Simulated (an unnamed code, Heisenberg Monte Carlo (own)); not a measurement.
**From J_ij to an ordering temperature, by hand: CaFe2As2**

Given the computed couplings of CaFe2As2, work out by hand what they imply, and check the program's own numbers.

Main program and level: unnamed code; PBEsol; plane-wave spin-polarised DFT, collinear, default PAW files, exchange couplings from one run's states.

In doubt: warnings of the run leave room for a lower electronic state (unnamed code), so energies may not be the lowest and differences between runs may mislead.

## (1) The structure

Symmetry: Fmmm, No. 69, orthorhombic system. Conventional cell: a = 5.488 Å, b = 5.495 Å, c = 11.802 Å, α = 90.00°, β = 90.00°, γ = 90.00°. Nearest to Ca lie 8 As at 3.11 Å. Nearest to Fe lie 4 As at 2.45 Å. Nearest to As lie 4 Fe at 2.45 Å and 1 As at 2.92 Å and 4 Ca at 3.11 Å. Farther neighbours are not listed.

## (2) What the run gave

input.yaml reads:

```yaml
crystal:
  lattice:
    - [0.0, 2.7476037344, 5.9011939204]
    - [5.4880016712, 0.0, 11.8023878408]
    - [5.4880016712, 2.7476037344, 5.9011939204]
  atoms:
    - { symbol: Ca, position: [0.5, 0.0, 0.5] }
    - { symbol: Ca, position: [0.5, 0.5, 0.5] }
    - { symbol: Fe, position: [0.25, 0.0, 0.25], spin: 2.2 }
    - { symbol: Fe, position: [0.25, 0.5, 0.25], spin: -2.2 }
    - { symbol: Fe, position: [0.75, 0.0, 0.75], spin: 2.2 }
    - { symbol: Fe, position: [0.75, 0.5, 0.75], spin: -2.2 }
    - { symbol: As, position: [0.8762355, 0.3762355, 0.1237645] }
    - { symbol: As, position: [0.8762355, 0.8762355, 0.1237645] }
    - { symbol: As, position: [0.1237645, 0.6237645, 0.8762355] }
    - { symbol: As, position: [0.1237645, 0.1237645, 0.8762355] }
magnetization:
  spin_polarized: true
kpoints:
  mp_grid: { grid: [10, 5, 10] }
  band_path:
    path:
      - [0.0, 0.0, 0.0]
      - [-0.5, -1.0, -0.5]
      - [-0.3041961495, -1.0, -0.3041961495]
      - [0.3041961495, 0.0, 0.3041961495]
      - [0.0, 0.0, 0.0]
      - [0.0, -0.5, -0.5]
      - [0.3041961495, -0.5, -0.1958038505]
    npoints: 11
hamiltonian:
  xc: pbesol
scf:
  occupations: { method: fermi_dirac, width: 0.1 }
  lower_state_search: "off"
output:
  write_bands: true
  eigenstates:
    nscf_kmesh: { grid: [10, 5, 10] }
    top_band: c144
    exchange_couplings: { magnetic: [{ species: Fe }] }
checkpoint:
  read: ground.run
```

Command:

```sh
> dft run input.yaml --threads 8 --pin off --max-ram 15360MiB --backend cpu --events-out ev --progress --plain --runs-dir out
```

Numbers of over 12 decimals in the logs are rounded to 6 here.

Output:

```text
[...]
k-point 0 ↑: bands = [... 68 lower, 11.7328, 11.7663, 11.8794, 12.3750, 12.6968, 13.1083, 13.1677, 13.2587, ... 16 higher]
  k-point 1 ↑: bands = [... 68 lower, 11.7726, 11.8421, 11.8995, 12.3142, 12.7617, 13.0005, 13.1181, 13.1855, ... 16 higher]
  k-point 2 ↑: bands = [... 68 lower, 11.7467, 11.8638, 12.0523, 12.2825, 12.7719, 12.9127, 13.0908, 13.1249, ... 16 higher]
  k-point 92 ↓: bands = [... 68 lower, 11.6547, 11.6986, 12.3333, 12.4297, 12.4539, 12.7678, 13.3604, 13.4226, ... 16 higher]
[key lines of the parts left out:]
SCF converged after 3 iterations
Magnetization: 0.0000 μB (72.0000 up, 72.0000 down)
Free energy (F): -40639.995683 eV
Fermi energy:    12.495599 eV
```

Wall time 63 min (8 threads of Intel Xeon at 2.70GHz, shared host); peak memory 6.8 GiB.

This run about the antiferromagnetic state, at constrained moments, gave the couplings below. The convention is E = −Σ J_ij e_i·e_j over ordered pairs of unit vectors, so every pair counts twice and J > 0 favours parallel moments. The Fe atoms that carry the moments see the same couplings, so one of them stands for all; s is +1 for neighbours whose moment is parallel in this state and −1 for opposed ones.

```tsv
distance (Å)	neighbours z	s	J (meV)
2.74	2	+1	11.8
2.75	2	-1	-11.9
3.88	4	-1	-9.14
5.49	2	+1	-2.59
5.50	2	+1	-6.44
5.90	2	-1	-1.81
6.14	4	-1	0.548
6.14	4	+1	1.85
6.51	4	-1	-0.914
6.51	4	+1	0.596
7.06	4	+1	-0.55
7.06	4	+1	1.33
```

Shells beyond 7.06 Å are left out: from this cut on the running sum stays, over the next shells, within 2.5 % of the sum out to 9.9 Å, so closeness to the program's value is partly built in; the exercise shows the formula.

## (3) Mean-field temperature

In mean field each spin sees h = 2 J₀ m along its own direction, with J₀ = Σ z s J (the 2 comes from counting each pair twice). For classical unit spins m = coth x − 1/x with x = h/k_BT, which is x/3 for small x, so order sets in at k_BT = 2 J₀/3.

| distance (Å) | z × s × J | term (meV) | running J₀ (meV) | 2 J₀/3k_B (K) |
| --- | --- | --- | --- | --- |
| 2.74 | 2 × (+1) × (11.8) | 23.6 | 23.6 | 183 |
| 2.75 | 2 × (-1) × (-11.9) | 23.8 | 47.4 | 367 |
| 3.88 | 4 × (-1) × (-9.14) | 36.6 | 84.0 | 650 |
| 5.49 | 2 × (+1) × (-2.59) | -5.18 | 78.8 | 609 |
| 5.50 | 2 × (+1) × (-6.44) | -12.9 | 65.9 | 510 |
| 5.90 | 2 × (-1) × (-1.81) | 3.62 | 69.5 | 538 |
| 6.14 | 4 × (-1) × (0.548) | -2.19 | 67.3 | 521 |
| 6.14 | 4 × (+1) × (1.85) | 7.4 | 74.7 | 578 |
| 6.51 | 4 × (-1) × (-0.914) | 3.66 | 78.4 | 606 |
| 6.51 | 4 × (+1) × (0.596) | 2.38 | 80.8 | 625 |
| 7.06 | 4 × (+1) × (-0.55) | -2.2 | 78.6 | 608 |
| 7.06 | 4 × (+1) × (1.33) | 5.32 | 83.9 | 649 |

With k_B = 0.08617 meV/K: T = 2 × 83.89 / (3 × 0.08617) = 649 K. The program, summing all shells, gives 674 K.

## (4) Energies of other orders

The energy of a collinear order is −Σ z s J a spin, with the signs s of that order. Summed by program over every pair out to 9.9 Å, against the free energies of self-consistent runs at a smearing of 0.1 eV (meV a magnetic atom, above «antiferro q=(0,1/2,1/2) +−+−»; q in fractions of the reciprocal vectors of the smallest cell):

| typed order | from the couplings | self-consistent | largest moment (μB) |
| --- | --- | --- | --- |
| antiferro q=(1/2,0,1/2) +−+− | 121 | 0.772 | 2.17 |
| antiferro q=(0,1/2,1/2) +−−+ | 120 | 30.2 | 2.11 |
| ferro ++ | 129 | 85.2 | 2.33 |
| antiferro +− | 146 | 108 | 1.97 |
| antiferro q=(1/2,1/2,0) +−+− | 143 | 118 | 1.97 |

## (5) Outcome

| Quantity | Value |
| --- | --- |
| J₀ from the table | 83.9 meV |
| mean-field temperature by hand | 649 K |
| mean-field temperature of the program | 674 K |

In words: The table gives J₀ = 83.9 meV and a mean-field temperature of 649 K, 3.8 % from the program's value. Summed by distance, the neighbours at 3.88 Å support the order most, with 36.6 meV. The negative terms, 4 of 12, work against the order and lower J₀ by 22.5 meV together. The couplings miss the energies of the other orders by up to 15630 %; leaving out the last 1 Å of pairs moves the sums by up to 2.04 meV. Fluctuations lower the estimate: 474 K by Tyablikov, 459 K by Monte Carlo (own code), smoothed heat-capacity peak and 501 K by its susceptibility peak, against 674 K in mean field.

**Limits.** This exercise is set only for crystals whose listed pairs give the program's mean-field value within 4 %, so that agreement is no test of the method. Temperatures are for classical spins of fixed length. The cell is a computed entry of a database, at its computed volume; whether it is the phase that this substance takes at low temperature was not checked, so the results belong to this structure alone. The program's own search for lower states was off in the run that this rests on.

[Logs and program files are shortened in this print: banners, set-up blocks, solver, clock and traceback lines can be left out without a mark of their own.]

[Logs are printed without paths, hosts, clocks, repeated set-up lines and the standing remarks that a program may print on its own settings, such as how far it seeks lower states.]

[Hosts, paths, dates, database ids (printed as entryN), source tags and the programs' standing remarks are cut or masked in the printed files.]

[Where a cell is said to come from a database of computed structures, the database is the Materials Project.]
